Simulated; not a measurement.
Computed results, one entry a study.

```xyz
10
Lattice="0.000 4.188 4.188 4.188 0.000 4.188 4.188 4.188 0.000" Properties=species:S:1:pos:R:3 pbc="T T T" subject="Sr2CaWO6: unfolded bands" method="DFT, LDA, plane-wave PAW, default files, scalar-relativistic" program="unnamed code" settings_of_one_run="cutoff 420 eV, 6×6×6 k-mesh, Fermi-Dirac occupations, smearing width 0.02 eV, photon energies (21.2, 60, 900, 1486.7, 5414.7) eV, gaussian fwhm 0.1 eV, lorentzian fwhm at zero 0.05 eV, lorentzian slope 0.05 eV per eV, sample temperature 300 K, light unpolarised, analyser angle 54.7 deg from the beam (unpolarised) or the polarisation (linear), emission gaussian fwhm 0.5 eV, DOS k mesh 8×8×8, DOS method tetrahedron, spectral half width 0.2 eV, supercell matrix ([0, 1, 1], [1, 0, 1], [1, 1, 0]), primitive lattice ([4.187605, 0.0, 0.0], [0.0, 4.187605, 0.0], [0.0, 0.0, 4.187605]) Å, paw" cost="2 runs, 10 s in all on 4 threads of Intel Xeon 6975P-C (Granite Rapids), shared host (the runs of this entry)" notes="At 1486.7 eV the valence spectrum has its highest listed peak within 13 eV at 3.9 eV (W 5d), and the deeper Sr 4p line at 15.4 eV is higher still (without the spin–orbit splitting that a measurement shows). Spin–orbit coupling is left out, which matters for the heavy atoms here. Semilocal Kohn–Sham gaps are too small." least_gap_of_the_main_run_on_its_meshes_and_path="2.59 eV" valence_top_among_the_solved_points="0.00 eV, weight 0.93 at (0.50, 0.50, 0.50) of the small cell's zone" conduction_bottom_among_the_solved_points="2.59 eV, weight 0.59 at (0.00, 0.50, 0.00) of the small cell's zone" weight_of_the_stored_levels_near_the_edges_6_ev_each_way_at_most_held_by_levels_of_under_half_a_state="17 %, in 9.0 levels a point" strongest_listed_peak_within_13_ev_of_the_zero_at_1486p7_ev="3.9 eV binding, mostly W 5d" strongest_listed_peak_within_13_ev_of_the_zero_at_21p2_ev="3.9 eV binding, mostly O 2p" w_5d_centre_of_the_filled_part="-6.06 eV (3.8 states an atom)"
W     0.000    0.000    0.000
Sr    2.094    2.094    2.094
Sr    6.281    6.281    6.281
Ca    4.188    4.188    4.188
O     6.430    4.188    4.188
O     4.188    4.188    1.946
O     1.946    4.188    4.188
O     4.188    1.946    4.188
O     4.188    6.430    4.188
O     4.188    4.188    6.430
```

```xyz
8
Lattice="-2.634 2.634 5.296 2.634 -2.634 5.296 2.634 2.634 -5.296" Properties=species:S:1:pos:R:3 pbc="T T T" subject="ZnCu2GeS4: unfolded bands" method="DFT, LDA, plane-wave PAW, default files, scalar-relativistic" program="unnamed code" settings_of_one_run="cutoff 420 eV, 8×8×8 k-mesh, Fermi-Dirac occupations, smearing width 0.02 eV, photon energies (21.2, 60, 100, 1486.7, 9251.7) eV, gaussian fwhm 0.1 eV, lorentzian fwhm at zero 0.05 eV, lorentzian slope 0.03 eV per eV, sample temperature 300 K, light linear, analyser angle 10 deg from the beam (unpolarised) or the polarisation (linear), emission gaussian fwhm 0.8 eV, DOS k mesh 10×10×10, DOS method tetrahedron, spectral half width 0.2 eV, supercell matrix ([2, 0, -1], [0, 2, -1], [-1, -1, 2]), paw" cost="2 runs, 29 s in all on 4 threads of Intel Xeon 6975P-C (Granite Rapids), shared host (the runs of this entry)" notes="Semilocal Kohn–Sham gaps are too small." least_gap_of_the_main_run_on_its_meshes_and_path="0.37 eV" valence_top_among_the_solved_points="0.00 eV, weight 0.74 at (0.00, 0.00, 0.00) of the small cell's zone" conduction_bottom_among_the_solved_points="0.36 eV, weight 0.66 at (0.00, 0.00, 0.00) of the small cell's zone" weight_of_the_stored_levels_near_the_edges_6_ev_each_way_at_most_held_by_levels_of_under_half_a_state="65 %, in 20.6 levels a point" strongest_listed_peak_within_13_ev_of_the_zero_at_1486p7_ev="7.4 eV binding, mostly Zn 3d" strongest_listed_peak_within_13_ev_of_the_zero_at_21p2_ev="3.9 eV binding, mostly S 3p" zn_3d_centre_of_the_filled_part="-7.19 eV (10.0 states an atom)"
Ge    0.000    0.000    5.296
Zn    0.000    0.000    0.000
Cu    0.000    2.634    2.648
Cu    2.634    0.000    2.648
S    -1.279    1.279    3.947
S     1.355    1.355    1.349
S     1.279   -1.279    3.947
S     1.279    1.279    6.645
```

[Logs are printed without paths, hosts, clocks, repeated set-up lines and the standing remarks that a program may print on its own settings, such as how far it seeks lower states.]

[Hosts, paths, dates, database ids (printed as entryN), source tags and the programs' standing remarks are cut or masked in the printed files.]

[Maps of the electrostatic potential energy from the program leave out the sawtooth potential of an applied field or a dipole correction, so their vacuum need not be flat; work functions include it.]
